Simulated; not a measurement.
## U and J of Mn in MnBr2 from cRPA

Wanted: U, U′ and J for a model of MnBr2, with the screening inside the target bands removed.

Program: an electronic-structure code. Level of theory: PBE, without spin polarisation; plane waves, no spin–orbit coupling. Results are calculated unless marked as measured.

This account leaves out most program logs.

The database entry behind the starting cell has ideal inner coordinates that were not refined, so it need not match the best structure at ambient conditions.

**1. The starting structure**

Symmetry: P-3m1, No. 164, trigonal system. Conventional cell: a = 3.820 Å, b = 3.820 Å, c = 6.190 Å, α = 90.00°, β = 90.00°, γ = 120.00°. Nearest to Mn lie 6 Br at 2.69 Å. Nearest to Br lie 3 Mn at 2.69 Å. Farther neighbours and most contacts between anions are not listed.

**2. Ground state and band groups**

Constrained RPA removes the screening that the model will treat itself, so the target bands must be set apart from the rest. This run gives the bands on the mesh of the screening.

input.yaml reads:

```yaml
crystal:
  lattice:
    - [3.82, 0.0, 0.0]
    - [-1.91, 3.308217042, 0.0]
    - [0.0, 0.0, 6.19]
  atoms:
    - { symbol: Mn, position: [0.0, 0.0, 0.0] }
    - { symbol: Br, position: [0.333333333, 0.666666667, 0.25] }
    - { symbol: Br, position: [0.666666667, 0.333333333, 0.75] }
kpoints:
  mp_grid: { grid: [5, 5, 3] }
hamiltonian:
  xc: pbe
scf:
  occupations: { method: fermi_dirac, width: 0.1 }
  n_extra_bands: 16
output:
  eigenvalues: true
  hubbard:
    sites: [{ species: Mn, l: d }, { species: Br, l: p }]
    band_weights: true
  write_density: true
  write_potential: true
  elf: true
  volumetric_format: npy
magnetization:
  spin_polarized: false
```

The run is started by

```
> dft run input.yaml --threads 4 --pin off --max-ram 8192MiB --backend cpu --events-out ev --progress --plain --runs-dir out
```

Wall time 0.64 s (4 threads of Arm Neoverse V1, shared host); peak memory 0.41 GiB; 1.9 s of CPU time.

Groups of bands that stay apart from their neighbours at every point of the mesh, lie near the Fermi energy and have the count of the wanted orbitals are tried as targets.

Valence density in the ac plane at fractional y = 0.000, with atoms of Mn within 0.2 Å of it. It is the smooth field of the valence electrons, not physical close to the nuclei.

Ten steps, logarithmic in the rise over the least value, from '0' (0 e/Å³) to '9' (25 e/Å³), each cell a mean:
```
98521000001368
76311000001246
43111111111123
11111111111111
00001111111000
00001111111000
00000111110000
00000011100000
00000000000000
00000000000000
00000000000000
00000000000000
00000000000000
00000001000000
00000111110000
00001111110000
00001111111000
11111111111111
32111111111112
65311111111135
87521000001368
98631000001479
```
Columns run along a (3.8 Å), rows up along c (6.2 Å). Atoms in or near the plane, at fractional coordinates: Mn at (0.00, 0.00).

ELF in the ac plane at fractional y = 0.000, with atoms of Mn within 0.2 Å of it. It is the smooth field of the valence electrons, not physical close to the nuclei.

Ten even steps from '0' (0.00) to '9' (0.89), each cell a mean:
```
98421111111268
75211233321136
43112566542113
21124777764212
11136788875211
01136888875310
00135788875200
00024677764100
00012455432000
00000111110000
00000000000000
00000000000000
00002344321000
00024677653100
00135788874200
00136888875210
11136888875211
21125788764211
42113566652113
64211344321125
97411111111258
99621111111379
```
Columns run along a (3.8 Å), rows up along c (6.2 Å). Atoms in or near the plane, at fractional coordinates: Mn at (0.00, 0.00).

**3. Target: d shell, bands v3 to c2 (loose bound)**

The whole shell is the model, so no transition inside it screens. The screening is solved for all empty bands at once, to a loose bound.

input.yaml, the sections that differ from step 2:

```yaml
output:
  eigenvalues: true
  crpa:
    kmesh: [5, 5, 3]
    target_bands: [v3, c2]
    projections: [{ species: Mn, l: d }]
    accuracy: low
# crystal, kpoints, hamiltonian, scf, magnetization: as in step 2
```

The job ended after 93 s (4 threads; peak memory 0.6 GiB).

On average 88 % of these bands' weight lies on the d shell and 11 % on ligand p.

crpa.toml:

```text
format = "dft-crpa/5"
scheme = "band"
gauge = "projected_orbitals"
pair_densities = "all_electron"
channels = "unpolarised"
target_bands = [13, 17] # 1-based inclusive; [v3, c2]
n_wann = 5
kmesh = [5, 5, 3]
coulomb_singularity = "probe_charge" # how the value at q + G = 0 is made
n_bands = 34 # of the sum over states
n_bands_solved = 39 # n_bands and the guard bands above it
multiplets_cut = [] # where n_bands ends inside a multiplet, whose members the sum reads at an even weight
ecut_chi_ev = 136.0 # of the sum over states
n_g_chi_min = 273 # of the sum over states
n_g_chi_max = 289 # of the sum over states
occupation_method = "tetrahedron_uncorrected" # the fill of the pass's bands
window_electrons = 5.000000000000014
eps_inv_head = 0.22201036793142154 # over all bands where the run has bounds, under no bound itself
head_ev = 0.5026756095110996 # what the value at q + G = 0 adds to the screened u_ev, u_prime_ev and u_bar_ev
gauge_min_gram_eig = 0.7074951697823743
accuracy = "low"
bounded_pairs = "on_site"
relative_bound_asked = 0.05 # of a bounded pair's interaction with itself less a negative term about q + G = 0
relative_bound = 0.048813196786666485 # the widest that a transfer ended at; inf where a lower bound tells none
atom_cut_share = 0.012736478187015648 # the most of relative_bound that the cut of the atoms' weakest response takes off q + G = 0
n_iterations_per_q = [2, 1, 1, 1, 1, 1, 2, 2, 2, 2, 2, 2, 1, 1, 1, 1, 1, 1, 2, 2, 2, 2, 2, 2, 2, 2, 2, 1, 1, 1, 2, 2, 2, 2, 2, 2, 2, 2, 2, 2, 2, 2, 2, 2, 2, 2, 2, 2, 2, 2, 2, 2, 2, 2, 2, 2, 2, 2, 2, 2, 1, 1, 1, 1, 1, 1, 2, 2, 2, 2, 2, 2, 2, 2, 2] # Sternheimer iterations of each transfer, or of the one that it is turned from
solved_q = [0, 1, 3, 4, 5, 6, 7, 8, 18, 19, 21, 22] # counted from 0 in that order: the transfers that were solved themselves
n_responses = 784 # of points of the mesh and spins, over the transfers in solved_q
omitted_band_gap_ev = 16.273299962631164 # the levels above the bands read over the highest of their spin channel that holds electrons, at the least
largest_band_residual_ev = 3.1289613036718813e-6
dielectric_floor = 0.9602259167053943 # under the dielectric matrices' eigenvalues off q + G = 0

[[shells]]
site = 0 # counted from 0, as a deck's `site` is
l = "d"
label = "3D" # of the pseudo-atomic shell
wannier_functions = [1, 2, 3, 4, 5] # counted from 1, as the tensor files' indices are
mr = [1, 2, 3, 4, 5] # each function's real harmonic by wannier90's number, 1 to 2l+1, in the order of wannier_functions

[shells.screened]
u_ev = 3.9187820536243883
u_prime_ev = 2.928346093973189
j_ev = 0.4894125465615128
u_bar_ev = 3.126433285903429
j_bar_ev = 0.6874997384917526

[shells.screened_half_width]
u_ev = 0.08956135843215032
u_prime_ev = 0.08955782948313093
j_ev = 0.009069673500130554
u_bar_ev = 0.07462214155397853
j_bar_ev = 0.012804477719673501

[shells.bare]
v_ev = 18.60339659885231
v_prime_ev = 17.349937487743073
j_ev = 0.6305867822209349
v_bar_ev = 17.600629309964923
j_bar_ev = 0.8812786044427823
```

```
shell  U (eV)  U′ (eV)  J (eV)  bare U (eV)  bare J (eV)
Mn1 d    3.92     2.93    0.49        18.60         0.63
```

**4. Target: d shell, bands v3 to c2 (sum over bands, screening cutoff 68 eV, 40 empty bands)**

The whole shell is the model, so no transition inside it screens. The screening is summed over a limited number of empty bands, which is cheaper and leaves a tail out.

input.yaml: that of step 3 with these lines changed.

```diff
@@ -22,3 +22,5 @@
     projections: [{ species: Mn, l: d }]
-    accuracy: low
+    accuracy: sum_over_states
+    n_empty_bands: 40
+    ecut_chi: 68
 magnetization:
```

Run time: 7.3 s. Hardware: 4 threads; peak memory 0.61 GiB.

On average 88 % of these bands' weight lies on the d shell and 11 % on ligand p.

crpa.toml:

```text
format = "dft-crpa/5"
scheme = "band"
gauge = "projected_orbitals"
pair_densities = "all_electron"
channels = "unpolarised"
target_bands = [13, 17] # 1-based inclusive; [v3, c2]
n_wann = 5
kmesh = [5, 5, 3]
coulomb_singularity = "probe_charge" # how the value at q + G = 0 is made
n_bands = 55 # of the sum over states
n_bands_solved = 60 # n_bands and the guard bands above it
multiplets_cut = [] # where n_bands ends inside a multiplet, whose members the sum reads at an even weight
ecut_chi_ev = 68.0 # of the sum over states
n_g_chi_min = 96 # of the sum over states
n_g_chi_max = 110 # of the sum over states
occupation_method = "tetrahedron_uncorrected" # the fill of the pass's bands
window_electrons = 5.000000000000015
eps_inv_head = 0.221179718463249 # over all bands where the run has bounds, under no bound itself
head_ev = 0.5006325864611385 # what the value at q + G = 0 adds to the screened u_ev, u_prime_ev and u_bar_ev
gauge_min_gram_eig = 0.7074951698326493
accuracy = "sum_over_states" # no bound

[[shells]]
site = 0 # counted from 0, as a deck's `site` is
l = "d"
label = "3D" # of the pseudo-atomic shell
wannier_functions = [1, 2, 3, 4, 5] # counted from 1, as the tensor files' indices are
mr = [1, 2, 3, 4, 5] # each function's real harmonic by wannier90's number, 1 to 2l+1, in the order of wannier_functions

[shells.screened]
u_ev = 4.175057243883292
u_prime_ev = 3.106977051837854
j_ev = 0.536918128617818
u_bar_ev = 3.320593090246942
j_bar_ev = 0.7505341670269056

[shells.bare]
v_ev = 18.603396600372854
v_prime_ev = 17.34993748916085
j_ev = 0.6305867823124679
v_bar_ev = 17.600629311403253
j_bar_ev = 0.8812786045548684
```

```
shell  U (eV)  U′ (eV)  J (eV)  bare U (eV)  bare J (eV)
Mn1 d    4.18     3.11    0.54        18.60         0.63
```

**5. Target: d shell, bands v3 to c2 (loose bound, smooth pair densities)**

The whole shell is the model, so no transition inside it screens. The screening is solved for all empty bands at once, to a loose bound. Pair densities without the part inside the atoms miss short-range charge.

input.yaml: that of step 4 with these lines changed.

```diff
@@ -22,5 +22,4 @@
     projections: [{ species: Mn, l: d }]
-    accuracy: sum_over_states
-    n_empty_bands: 40
-    ecut_chi: 68
+    accuracy: low
+    pair_densities: pseudo
 magnetization:
```

Wall time 1.8 min (4 threads); peak memory 0.57 GiB.

On average 88 % of these bands' weight lies on the d shell and 11 % on ligand p.

```
shell  U (eV)  U′ (eV)  J (eV)  bare U (eV)  bare J (eV)
Mn1 d    3.97     2.93    0.51        18.60         0.63
```

**6. Target: d shell with ligand p, bands v9 to c2 (loose bound)**

With the ligand bands in the model the orbitals are more compact and transitions between ligand and shell no longer screen. The screening is solved for all empty bands at once, to a loose bound.

input.yaml: that of step 5 with these lines changed.

```diff
@@ -20,6 +20,5 @@
     kmesh: [5, 5, 3]
-    target_bands: [v3, c2]
-    projections: [{ species: Mn, l: d }]
+    target_bands: [v9, c2]
+    projections: [{ species: Mn, l: d }, { species: Br, l: p }]
     accuracy: low
-    pair_densities: pseudo
 magnetization:
```

Run time: 11 min. Hardware: 4 threads; peak memory 0.73 GiB; 44 min of CPU time.

On average 45 % of these bands' weight lies on the d shell and 52 % on ligand p.

```
shell  U (eV)  U′ (eV)  J (eV)  bare U (eV)  bare J (eV)
Mn1 d    7.43     6.23    0.60        21.13         0.73
Br2 p    5.31     4.41    0.46        12.12         0.69
Br3 p    5.31     4.41    0.46        12.12         0.69
```

**7. Target: d shell with ligand p, bands v9 to c2 (sum over bands, screening cutoff 68 eV, 40 empty bands)**

With the ligand bands in the model the orbitals are more compact and transitions between ligand and shell no longer screen. The screening is summed over a limited number of empty bands, which is cheaper and leaves a tail out.

input.yaml: that of step 6 with these lines changed.

```diff
@@ -22,3 +22,5 @@
     projections: [{ species: Mn, l: d }, { species: Br, l: p }]
-    accuracy: low
+    accuracy: sum_over_states
+    n_empty_bands: 40
+    ecut_chi: 68
 magnetization:
```

It took 47 s on 4 threads; peak memory 0.72 GiB.

On average 45 % of these bands' weight lies on the d shell and 52 % on ligand p.

```
shell  U (eV)  U′ (eV)  J (eV)  bare U (eV)  bare J (eV)
Mn1 d    7.61     6.36    0.63        21.13         0.73
Br2 p    5.42     4.45    0.50        12.12         0.69
Br3 p    5.42     4.45    0.50        12.12         0.69
```

**8. Target: d shell with ligand p, bands v9 to c2 (loose bound, smooth pair densities)**

With the ligand bands in the model the orbitals are more compact and transitions between ligand and shell no longer screen. The screening is solved for all empty bands at once, to a loose bound. Pair densities without the part inside the atoms miss short-range charge.

input.yaml: that of step 7 with these lines changed.

```diff
@@ -22,5 +22,4 @@
     projections: [{ species: Mn, l: d }, { species: Br, l: p }]
-    accuracy: sum_over_states
-    n_empty_bands: 40
-    ecut_chi: 68
+    accuracy: low
+    pair_densities: pseudo
 magnetization:
```

Run time: 11 min. Hardware: 4 threads; peak memory 0.71 GiB.

On average 45 % of these bands' weight lies on the d shell and 52 % on ligand p.

```
shell  U (eV)  U′ (eV)  J (eV)  bare U (eV)  bare J (eV)
Mn1 d    7.47     6.22    0.62        21.13         0.73
Br2 p    5.32     4.41    0.46        12.12         0.69
Br3 p    5.32     4.41    0.46        12.12         0.69
```

**9. Side by side**

```
               target                                                settings  U(Mn) (eV)  J (eV)  U over bare U  CPU time
              d shell                                             loose bound        3.92    0.49           0.21     6 min
              d shell  sum over bands, screening cutoff 68 eV, 40 empty bands        4.18    0.54           0.22      26 s
              d shell                      loose bound, smooth pair densities        3.97    0.51           0.21   6.9 min
d shell with ligand p                                             loose bound        7.43    0.60           0.35    44 min
d shell with ligand p  sum over bands, screening cutoff 68 eV, 40 empty bands        7.61    0.63           0.36   2.9 min
d shell with ligand p                      loose bound, smooth pair densities        7.47    0.62           0.35    43 min
```

**10. Summary of results**

```
U(Mn), d shell               : 3.92 eV
U(Mn), d shell with ligand p : 7.43 eV
J(Mn), d shell               : 0.489 eV
J(Mn), d shell with ligand p : 0.596 eV
```

What this shows: For Mn in MnBr2 the d shell model has U = 3.92 eV and J = 0.49 eV. In the d shell model screening cuts U from 18.6 to 3.92 eV, while J keeps 78 % of its bare value, since exchange moves no net charge and is hard to screen. U depends on the model: 3.92 eV for d shell and 7.43 eV for d shell with ligand p. A wider target removes more screening and makes the orbitals more compact. The plain sum over bands gives 4.18 eV, +7 % from the bounded value, at 0.071 times its CPU time. The open shell is treated without spin polarisation, as is usual for a model's starting point; a magnetic state would screen otherwise. The values are static and belong to projected orbitals on a coarse mesh, with which they are not converged; they are not the U of linear response.

[Logs and program files are shortened in this print: banners, set-up blocks, solver, clock and traceback lines can be left out without a mark of their own.]

[Logs are printed without paths, hosts, clocks, repeated set-up lines and the standing remarks that a program may print on its own settings, such as how far it seeks lower states.]

[Hosts, paths, dates, database ids (printed as entryN), source tags and the programs' standing remarks are cut or masked in the printed files.]

[Where a cell is said to come from a database of computed structures, the database is the Materials Project.]
